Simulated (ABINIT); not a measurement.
Planning a run of ABINIT 10.8.3 on CsSnBr3 (Pm-3m). The input:

```
acell 3*1.0 Angstrom
rprim 
  5.784800000000 0.000000000000 0.000000000000
  0.000000000000 5.784800000000 0.000000000000
  0.000000000000 0.000000000000 5.784800000000
ntypat 3
znucl 55 50 35
natom 5
typat 1 2 3 3 3
xred 
  0.000000000000 0.000000000000 0.000000000000
  0.500000000000 0.500000000000 0.500000000000
  0.500000000000 0.000000000000 0.500000000000
  0.500000000000 0.500000000000 0.000000000000
  0.000000000000 0.500000000000 0.500000000000
pp_dirpath "pseudos"
pseudos "Cs.upf, Sn.upf, Br.upf"
ecut 32
ngkpt 2 2 2
nshiftk 1
shiftk 0 0 0
kptopt 1
chksymbreak 0
istwfk *1
occopt 1
irdwfk 1
optdriver 4
nband 279
gwcalctyp 0
ecutsigx 32
symsigma 0
nkptgw 2
kptgw 
  0.5000000000 0.5000000000 0.5000000000
  0.0000000000 0.0000000000 0.0000000000
bdgw 
  19 25
  20 25
ecuteps 5
irdscr 1
ppmodel 1
indata_prefix "in"
outdata_prefix "out"
tmpdata_prefix "tmp"
```

```sh
OMP_NUM_THREADS=1 mpirun -n 8 abinit run.abi > log
```

Question: Estimate wall time and host memory on 8 MPI ranks of Arm Neoverse V1, shared host.

It took 97 s; on shared hardware allow 49 s to 3.2 min. Peak host memory was 3.7 GiB.

[Paths, hosts, dates, memory and timing lines, banners, echoed tables and standing remarks are left out of the program output.]

[Logs are printed without paths, hosts, clocks, repeated set-up lines and the standing remarks that a program may print on its own settings, such as how far it seeks lower states.]

[Runs of the session that timed out or met a known fault of the program may be left out.]

[Hosts, paths, dates, database ids (printed as entryN), source tags and the programs' standing remarks are cut or masked in the printed files.]

[G0W0 gaps are taken among the corrected bands and points alone; a level outside them can change the order at an edge.]

[Where the unnamed code stands beside ABINIT at settings called matched, ABINIT's density can come from a denser mesh and the files from another edition; pairs whose starting gaps differed by over 0.03 eV were left out, so agreement reads better than it is.]
